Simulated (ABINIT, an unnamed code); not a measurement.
**Lattice dynamics of H (I4/mmm) in two programs**

Wanted: phonon bands, density of states and zone-centre response of H (I4/mmm).

Program: ABINIT 10.8.3. Level of theory: DFT LDA, scalar-relativistic, plane waves, PseudoDojo norm-conserving pseudopotentials. Results are calculated unless marked as measured.

Most raw output is cut from this account.

## 1. The structure

The structure is tetragonal, space group I4/mmm (No. 139). Conventional cell: a = 3.383 Å, b = 3.383 Å, c = 4.117 Å, α = 90.00°, β = 90.00°, γ = 90.00°. Nearest to H lie 1 H at 0.74 Å.

## 2. A first look

A first run with smearing and empty bands tells whether the crystal has a gap, which decides between fixed occupations and smearing later on.

Contents of probe.abi:

```
# ground state
tolvrs 1.0d-08
prtden 1
prtwf 1
prtpot 1

# basis, mesh and filling
ecut 31.0
ngkpt 8 8 8
nshiftk 1
shiftk 0.0 0.0 0.0
istwfk *1
occopt 7
tsmear 0.005
nband 6
nstep 100
diemac 9.0
prtebands 0
prtgsr 0
useylm 1

# cell and atoms
acell 3*1.0 Angstrom
rprim 
    -1.69153447 1.69153447 2.05847399
    1.69153447 -1.69153447 2.05847399
    1.69153447 1.69153447 -2.05847399
ntypat 1
znucl 1
natom 2
typat 1 1
xred 
    0.9098622900 0.9098622900 0.0
    0.0901377100 0.0901377100 0.0
pp_dirpath "./pseudo"
pseudos "H.upf"
```

On the command line:

```bash
$ OMP_NUM_THREADS=1 mpirun -n 2 abinit probe.abi > probe.log
```

Elapsed: 4.9 s, on 2 MPI ranks of Arm Neoverse V2, shared host.

Read from the output:

| Item | Value |
| --- | --- |
| volume per atom | 11.78 Å³ |
| pressure | 0.7119 GPa |
| gap on the k-mesh | 8.310 eV |

A gap of 8.3 eV opens on this mesh, so the crystal is taken as an insulator; the printed pressure holds the stress of the finite basis too.

## 3. Relaxation

Frequencies change by per cents with a per cent of volume, so the structure is first brought to rest at this level of theory.

Contents of relax.abi:

```
# relaxation
ionmov 2
optcell 2
ecutsm 0.5
dilatmx 1.08
ntime 40
tolmxf 1.0d-05
tolvrs 1.0d-14
prtwf 0
prtden 0
chksymtnons 0

# basis, mesh and filling
ecut 31.0
ngkpt 8 8 8
nshiftk 1
shiftk 0.0 0.0 0.0
istwfk *1
occopt 1
nband 1
nstep 100
diemac 9.0
prtebands 0
prtgsr 0
useylm 1

# cell and atoms
acell 3*1.0 Angstrom
rprim 
    -1.69153447 1.69153447 2.05847399
    1.69153447 -1.69153447 2.05847399
    1.69153447 1.69153447 -2.05847399
ntypat 1
znucl 1
natom 2
typat 1 1
xred 
    0.9098622900 0.9098622900 0.0
    0.0901377100 0.0901377100 0.0
pp_dirpath "./pseudo"
pseudos "H.upf"
```

On the command line:

```bash
$ OMP_NUM_THREADS=1 mpirun -n 2 abinit relax.abi > relax.log
```

It took 47 s on 2 MPI ranks; 67 s of CPU time.

Relaxation path:

```csv
step,energy less that of the first step (eV),largest force (eV/Å),volume (Å³)
1,0.0000,0.9227,23.56
2,-0.0115,0.1603,23.62
3,-0.0121,0.0215,23.58
4,-0.0125,0.0387,23.50
5,-0.0139,0.1865,23.06
6,-0.0174,0.3669,21.95
7,-0.0287,0.6759,18.03
8,-0.0357,0.6278,15.44
9,-0.0399,0.3970,15.57
10,-0.0426,0.0324,15.38
11,-0.0426,0.0035,15.31
12,-0.0426,0.0081,15.30
13,-0.0426,0.0335,15.27
14,-0.0427,0.0626,15.27
15,-0.0428,0.1010,15.29
16,-0.0429,0.1542,15.24
17,-0.0431,0.1116,15.34
18,-0.0433,0.0384,15.37
19,-0.0433,0.0009,15.31
20,-0.0433,0.0002,15.33
21,-0.0433,0.0003,15.33
```

| cell as run | before | after | change |
| --- | --- | --- | --- |
| a (Å) | 3.156 | 2.773 | -12.1 % |
| b (Å) | 3.156 | 2.773 | -12.1 % |
| c (Å) | 3.156 | 2.773 | -12.1 % |
| α (°) | 115.18 | 118.89 | +3.2 % |
| β (°) | 115.18 | 118.89 | +3.2 % |
| γ (°) | 98.58 | 91.94 | -6.7 % |
| volume (Å³/atom) | 11.78 | 7.66 | -34.9 % |

The atoms that moved most (Å, as changes of fractional coordinates times the final cell):

| atom | dx | dy | dz | length |
| --- | --- | --- | --- | --- |
| H1 | 0.000 | 0.000 | -0.038 | 0.038 |
| H2 | 0.000 | 0.000 | 0.038 | 0.038 |

Final coordinates:

```xyz
2
Lattice="-1.4099 1.4099 1.9276 1.4099 -1.4099 1.9276 1.4099 1.4099 -1.9276" Properties=species:S:1:pos:R:3 pbc="T T T"
H     0.0000    0.0000    3.4702
H     0.0000    0.0000    0.3851
```

This step gave:

* volume per atom: 7.664 Å³
* pressure: 7.90e-4 GPa

The volume changes by -34.9 % in this run and stands -34.9 % from the first cell.

## 4. Ground state

The response is built on these wavefunctions, so the potential is converged far more tightly than an energy would need.

Contents of gs.abi:

```
# ground state
tolvrs 1.0d-16
prtden 1
prtwf 1
prtpot 1

# basis, mesh and filling
ecut 31.0
ngkpt 8 8 8
nshiftk 1
shiftk 0.0 0.0 0.0
istwfk *1
occopt 1
nband 1
nstep 100
diemac 9.0
prtebands 0
prtgsr 0
useylm 1

# cell and atoms
acell 3*1.0 Angstrom
rprim 
    -1.409912156 1.409912156 1.92764243
    1.409912156 -1.409912156 1.92764243
    1.409912156 1.409912156 -1.92764243
ntypat 1
znucl 1
natom 2
typat 1 1
xred 
    0.9001183123 0.9001183123 0.0
    0.0998816877 0.0998816877 0.0
pp_dirpath "./pseudo"
pseudos "H.upf"
```

On the command line:

```bash
$ OMP_NUM_THREADS=1 mpirun -n 2 abinit gs.abi > gs.log
```

The job ended after 3.3 s (2 MPI ranks; 5 s of CPU time).

Numbers from this step:

| Item | Value |
| --- | --- |
| pressure | -0.2292 GPa |

The cell stands at -0.23 GPa: the relaxation ran with a smoothed cutoff, and the difference is a stress of the finite basis.

## 5. The gap at rest

Empty bands on the ground state's density check that the gap assumed so far is there in this cell.

Contents of gap.abi:

```
# empty bands on the ground state's density
iscf -2
getden_filepath "gso_DEN"
tolwfr 1.0d-12
nbdbuf 2
prtwf 0

# basis, mesh and filling
ecut 31.0
ngkpt 8 8 8
nshiftk 1
shiftk 0.0 0.0 0.0
istwfk *1
occopt 1
nband 5
nstep 100
diemac 9.0
prtebands 0
prtgsr 0
useylm 1

# cell and atoms
acell 3*1.0 Angstrom
rprim 
    -1.409912156 1.409912156 1.92764243
    1.409912156 -1.409912156 1.92764243
    1.409912156 1.409912156 -1.92764243
ntypat 1
znucl 1
natom 2
typat 1 1
xred 
    0.9001183123 0.9001183123 0.0
    0.0998816877 0.0998816877 0.0
pp_dirpath "./pseudo"
pseudos "H.upf"
```

On the command line:

```bash
$ OMP_NUM_THREADS=1 mpirun -n 2 abinit gap.abi > gap.log
```

Elapsed: 2.7 s, on 2 MPI ranks.

Numbers from this step:

- gap on the k-mesh: 7.182 eV

In this cell the gap on the mesh is 7.2 eV, indirect (smallest direct 7.7 eV), so fixed occupations hold.

## 6. Linear response at Γ

The derivative of the wavefunctions by k comes first, since the response to a field is built on it; then the field and the displacements that symmetry doesn't supply are solved at q = 0.

It reads the wavefunctions written in step 4.

Contents of dfpt_gamma.abi:

```
ndtset 2

# common to the responses
getwfk_filepath "gso_WFK"
kptopt 2
nqpt 1
qpt 0.0 0.0 0.0
asr 0
chneut 0

# d/dk
rfelfd1 2
rfdir1 1 1 1
iscf1 -3
tolwfr1 1.0d-20

# displacements, field
rfphon2 1
rfatpol2 1 2
rfdir2 1 1 1
rfelfd2 3
getddk2 1
tolvrs2 1.0d-10
prtwf2 0
prtpot2 1

# basis, mesh and filling
ecut 31.0
ngkpt 8 8 8
nshiftk 1
shiftk 0.0 0.0 0.0
istwfk *1
occopt 1
nband 1
nstep 100
diemac 9.0
prtebands 0
prtgsr 0
useylm 1

# cell and atoms
acell 3*1.0 Angstrom
rprim 
    -1.409912156 1.409912156 1.92764243
    1.409912156 -1.409912156 1.92764243
    1.409912156 1.409912156 -1.92764243
ntypat 1
znucl 1
natom 2
typat 1 1
xred 
    0.9001183123 0.9001183123 0.0
    0.0998816877 0.0998816877 0.0
pp_dirpath "./pseudo"
pseudos "H.upf"
```

On the command line:

```bash
$ OMP_NUM_THREADS=1 mpirun -n 2 abinit dfpt_gamma.abi > dfpt_gamma.log
```

Elapsed: 20 s, on 2 MPI ranks.

This step gave:

```
miss of the charge sum rule                                       : 1.59e-4 e
largest acoustic frequency at the zone centre before the sum rule : 0.3 cm⁻¹
highest optical zone-centre mode (no LO-TO term)                  : 4075 cm⁻¹
lowest optical zone-centre mode                                   : 217.0 cm⁻¹
mean high-frequency dielectric constant                           : 2.008
```

Born charge (rows field, columns displacement), before the sum rule (e), principal values of the symmetric part by kind of site:

| atom | atoms with these values | low | middle | high | mean |
| --- | --- | --- | --- | --- | --- |
| H1 | 2 | 0.0001 | 0.0001 | 0.0001 | 0.0001 |

In full for H1:

```
0.0001 0.0000 0.0000
0.0000 0.0001 0.0000
0.0000 0.0000 0.0001
```

High-frequency dielectric tensor:

```
1.87 0.00 0.00
0.00 1.87 0.00
0.00 0.00 2.28
```

The acoustic modes at Γ come out as far as 0.3 cm⁻¹ from zero, where they should vanish, a small numerical error; the Born charges miss their sum rule by 1.6e-4 e, which is good.

## 7. Phonons on a q mesh

Linear response treats each wavevector of the 4×4×4 mesh in the unit cell; the first-order potentials are kept for the electron-phonon matrix elements.

Contents of dfpt_q.abi:

```
ndtset 12

# wavevectors
qpt1 0.25 0.0 0.0
qpt2 0.5 0.0 0.0
qpt3 0.25 0.25 0.0
qpt4 0.5 0.25 0.0
qpt5 -0.25 0.25 0.0
qpt6 0.5 0.5 0.0
qpt7 0.25 0.25 0.25
qpt8 -0.25 0.25 0.25
qpt9 0.5 0.5 0.25
qpt10 -0.25 0.5 0.25
qpt11 -0.25 -0.25 0.25
qpt12 0.5 0.5 0.5

# displacements
getwfk_filepath "gso_WFK"
getwfq_filepath "gso_WFK"
kptopt 3
nqpt 1
rfphon 1
rfatpol 1 2
rfdir 1 1 1
tolvrs 1.0d-10
prtwf 0
prtpot 1

# basis, mesh and filling
ecut 31.0
ngkpt 8 8 8
nshiftk 1
shiftk 0.0 0.0 0.0
istwfk *1
occopt 1
nband 1
nstep 100
diemac 9.0
prtebands 0
prtgsr 0
useylm 1

# cell and atoms
acell 3*1.0 Angstrom
rprim 
    -1.409912156 1.409912156 1.92764243
    1.409912156 -1.409912156 1.92764243
    1.409912156 1.409912156 -1.92764243
ntypat 1
znucl 1
natom 2
typat 1 1
xred 
    0.9001183123 0.9001183123 0.0
    0.0998816877 0.0998816877 0.0
pp_dirpath "./pseudo"
pseudos "H.upf"
```

On the command line:

```bash
$ OMP_NUM_THREADS=1 mpirun -n 2 abinit dfpt_q.abi > dfpt_q.log
```

It took 2.8 min on 2 MPI ranks; 5.4 min of CPU time.

Numbers from this step:

```
lowest mode on the q mesh (acoustic ones at the zone centre apart) : -204.7 cm⁻¹
```

Frequencies (cm⁻¹) before the sum rule at the irreducible wavevectors but Γ, which is solved apart; negative means imaginary. Frequencies by wavevector:

| q (fractions) | star | mode 1 | mode 2 | mode 3 | mode 4 | mode 5 | mode 6 |
| --- | --- | --- | --- | --- | --- | --- | --- |
| 0.25 0 0 | 8 | 136.1 | 137.7 | 164 | 241.4 | 259.1 | 4088 |
| 0.5 0 0 | 4 | 82.46 | 192 | 192.6 | 282.4 | 332.9 | 4100 |
| 0.25 0.25 0 | 8 | 141.7 | 185.8 | 211.9 | 244.5 | 300.4 | 4101 |
| 0.5 0.25 0 | 16 | -85.41 | 225.2 | 245.7 | 267.2 | 315 | 4100 |
| -0.25 0.25 0 | 4 | 34.95 | 187.3 | 201.6 | 236.4 | 272.7 | 4088 |
| 0.5 0.5 0 | 2 | -204.7 | 257.1 | 270.1 | 320.6 | 328.1 | 4100 |
| 0.25 0.25 0.25 | 2 | 180.8 | 180.8 | 257.5 | 289.7 | 289.7 | 4099 |
| -0.25 0.25 0.25 | 4 | 64.2 | 166.7 | 186.2 | 263 | 294.6 | 4102 |
| 0.5 0.5 0.25 | 4 | -197.1 | 177.8 | 255.5 | 297.8 | 307.9 | 4116 |
| -0.25 0.5 0.25 | 8 | -120.7 | 87.55 | 233.3 | 253.1 | 324.4 | 4117 |
| -0.25 -0.25 0.25 | 2 | 89.74 | 89.74 | 195.9 | 195.9 | 251.7 | 4106 |
| 0.5 0.5 0.5 | 1 | -189.4 | -189.4 | 270.1 | 270.1 | 341.8 | 4133 |

## 8. Interpolated phonon bands

anaddb transforms the dynamical matrices to force constants, with the dipole-dipole part treated apart, and back along the path; points of the mesh come back as solved, but for the sum rule and, in polar crystals, the LO-TO term at Γ; the rest is interpolation.

Contents of anaddb.abi:

```
ddb_filepath "all_DDB"
output_file "anaddb.abo"
outdata_prefix "anaddb"
ifcflag 1
ngqpt 4 4 4
nqshft 1
q1shft 0.0 0.0 0.0
asr 1
chneut 1
dipdip 1
dipquad 0
quadquad 0
enunit 0
eivec 0
nph1l 94
qph1l 
    0.0 0.0 5.0d-06 1.0
    0.0 0.0 0.05 1.0
    0.0 0.0 0.1 1.0
    0.0 0.0 0.15 1.0
    0.0 0.0 0.2 1.0
    0.0 0.0 0.25 1.0
    0.0 0.0 0.3 1.0
    0.0 0.0 0.35 1.0
    0.0 0.0 0.4 1.0
    0.0 0.0 0.45 1.0
    0.0 0.0 0.5 1.0
    0.025 0.025 0.475 1.0
    0.05 0.05 0.45 1.0
    0.075 0.075 0.425 1.0
    0.1 0.1 0.4 1.0
    0.125 0.125 0.375 1.0
    0.15 0.15 0.35 1.0
    0.175 0.175 0.325 1.0
    0.2 0.2 0.3 1.0
    0.225 0.225 0.275 1.0
    0.25 0.25 0.25 1.0
    0.225 0.275 0.225 1.0
    0.2 0.3 0.2 1.0
    0.175 0.325 0.175 1.0
    0.15 0.35 0.15 1.0
    0.125 0.375 0.125 1.0
    0.1 0.4 0.1 1.0
    0.075 0.425 0.075 1.0
    0.05 0.45 0.05 1.0
    0.025 0.475 0.025 1.0
    0.0 0.5 0.0 1.0
    0.0 0.45 0.0 1.0
    0.0 0.4 0.0 1.0
    0.0 0.35 0.0 1.0
    0.0 0.3 0.0 1.0
    0.0 0.25 0.0 1.0
    0.0 0.2 0.0 1.0
    0.0 0.15 0.0 1.0
    0.0 0.1 0.0 1.0
    0.0 0.05 0.0 1.0
    5.0d-06 5.0d-06 -5.0d-06 1.0
    0.05 0.05 -0.05 1.0
    0.1 0.1 -0.1 1.0
    0.15 0.15 -0.15 1.0
    0.2 0.2 -0.2 1.0
    0.25 0.25 -0.25 1.0
    0.3 0.3 -0.3 1.0
    0.35 0.35 -0.35 1.0
    0.4 0.4 -0.4 1.0
    0.45 0.45 -0.45 1.0
    0.5 0.5 -0.5 1.0
    0.4883743 0.5116257 -0.4883743 1.0
    0.47674861 0.52325139 -0.47674861 1.0
    0.46512291 0.53487709 -0.46512291 1.0
    0.45349721 0.54650279 -0.45349721 1.0
    0.44187152 0.55812848 -0.44187152 1.0
    0.43024582 0.56975418 -0.43024582 1.0
    0.41862012 0.58137988 -0.41862012 1.0
    0.40699443 0.59300557 -0.40699443 1.0
    0.39536873 0.60463127 -0.39536873 1.0
    0.38374303 0.61625697 -0.38374303 1.0
    -0.38374303 0.38374303 0.38374303 1.0
    -0.34536873 0.34536873 0.34536873 1.0
    -0.30699443 0.30699443 0.30699443 1.0
    -0.26862012 0.26862012 0.26862012 1.0
    -0.23024582 0.23024582 0.23024582 1.0
    -0.19187152 0.19187152 0.19187152 1.0
    -0.15349721 0.15349721 0.15349721 1.0
    -0.11512291 0.11512291 0.11512291 1.0
    -0.07674861 0.07674861 0.07674861 1.0
    -0.0383743 0.0383743 0.0383743 1.0
    -3.84e-06 3.84e-06 3.84e-06 1.0
    0.0 0.0 0.5 1.0
    -0.02674861 0.02674861 0.5 1.0
    -0.05349721 0.05349721 0.5 1.0
    -0.08024582 0.08024582 0.5 1.0
    -0.10699443 0.10699443 0.5 1.0
    -0.13374303 0.13374303 0.5 1.0
    -0.16049164 0.16049164 0.5 1.0
    -0.18724024 0.18724024 0.5 1.0
    -0.21398885 0.21398885 0.5 1.0
    -0.24073746 0.24073746 0.5 1.0
    -0.26748606 0.26748606 0.5 1.0
    0.5 0.5 -0.26748606 1.0
    0.5 0.5 -0.29073746 1.0
    0.5 0.5 -0.31398885 1.0
    0.5 0.5 -0.33724024 1.0
    0.5 0.5 -0.36049164 1.0
    0.5 0.5 -0.38374303 1.0
    0.5 0.5 -0.40699443 1.0
    0.5 0.5 -0.43024582 1.0
    0.5 0.5 -0.45349721 1.0
    0.5 0.5 -0.47674861 1.0
    0.5 0.5 -0.5 1.0
```

Contents of mrgddb.in:

```
all_DDB
merged
13
dfpt_gammao_DS2_DDB
dfpt_qo_DS1_DDB
dfpt_qo_DS2_DDB
dfpt_qo_DS3_DDB
dfpt_qo_DS4_DDB
dfpt_qo_DS5_DDB
dfpt_qo_DS6_DDB
dfpt_qo_DS7_DDB
dfpt_qo_DS8_DDB
dfpt_qo_DS9_DDB
dfpt_qo_DS10_DDB
dfpt_qo_DS11_DDB
dfpt_qo_DS12_DDB
```

On the command line:

```bash
$ mrgddb < mrgddb.in > mrgddb.log
$ OMP_NUM_THREADS=1 anaddb anaddb.abi > anaddb.log
```

The job ended after 0.57 s (1 thread).

Numbers from this step:

```
lowest frequency on the path : -204.7 cm⁻¹
```

Anaddb, dipole-dipole term. The phonon branches at the labelled points (cm⁻¹):

| point | branch 1 | branch 2 | branch 3 | branch 4 | branch 5 | branch 6 |
| --- | --- | --- | --- | --- | --- | --- |
| Γ | 0 | 0 | 0 | 217 | 217 | 4075 |
| halfway | 35 | 187 | 202 | 236 | 273 | 4088 |
| X | -205 | 257 | 270 | 321 | 328 | 4100 |
| halfway | -134 | 257 | 264 | 297 | 315 | 4100 |
| P | 181 | 181 | 258 | 290 | 290 | 4100 |
| halfway | 136 | 219 | 226 | 252 | 318 | 4100 |
| N | 82 | 192 | 193 | 282 | 333 | 4100 |
| halfway | 136 | 138 | 164 | 241 | 259 | 4088 |
| Γ | 0 | 0 | 0 | 217 | 217 | 4075 |
| halfway | 90 | 90 | 196 | 196 | 252 | 4106 |
| M | -189 | -189 | 270 | 270 | 342 | 4133 |
| halfway | -180 | -174 | 266 | 276 | 337 | 4131 |
| S | -153 | -126 | 252 | 290 | 322 | 4124 |
| jump to S0 | -153 | -126 | 252 | 290 | 322 | 4124 |
| halfway | 123 | 147 | 191 | 244 | 262 | 4092 |
| Γ | 0 | 0 | 0 | 217 | 217 | 4075 |
| jump to X | -205 | 257 | 270 | 321 | 328 | 4100 |
| halfway | -203 | 254 | 267 | 295 | 317 | 4105 |
| R | -196 | 156 | 257 | 295 | 311 | 4118 |
| jump to G | -196 | 156 | 257 | 295 | 311 | 4118 |
| halfway | -190 | -134 | 266 | 278 | 332 | 4129 |
| M | -189 | -189 | 270 | 270 | 342 | 4133 |

The path dips to 205i cm⁻¹.

(Part 1 of 2 ends here.)

[Host names and launcher messages were left out of these logs when they were recorded.]

[Logs are printed without paths, hosts, clocks, repeated set-up lines and the standing remarks that a program may print on its own settings, such as how far it seeks lower states.]

[Hosts, paths, dates, database ids (printed as entryN), source tags and the programs' standing remarks are cut or masked in the printed files.]
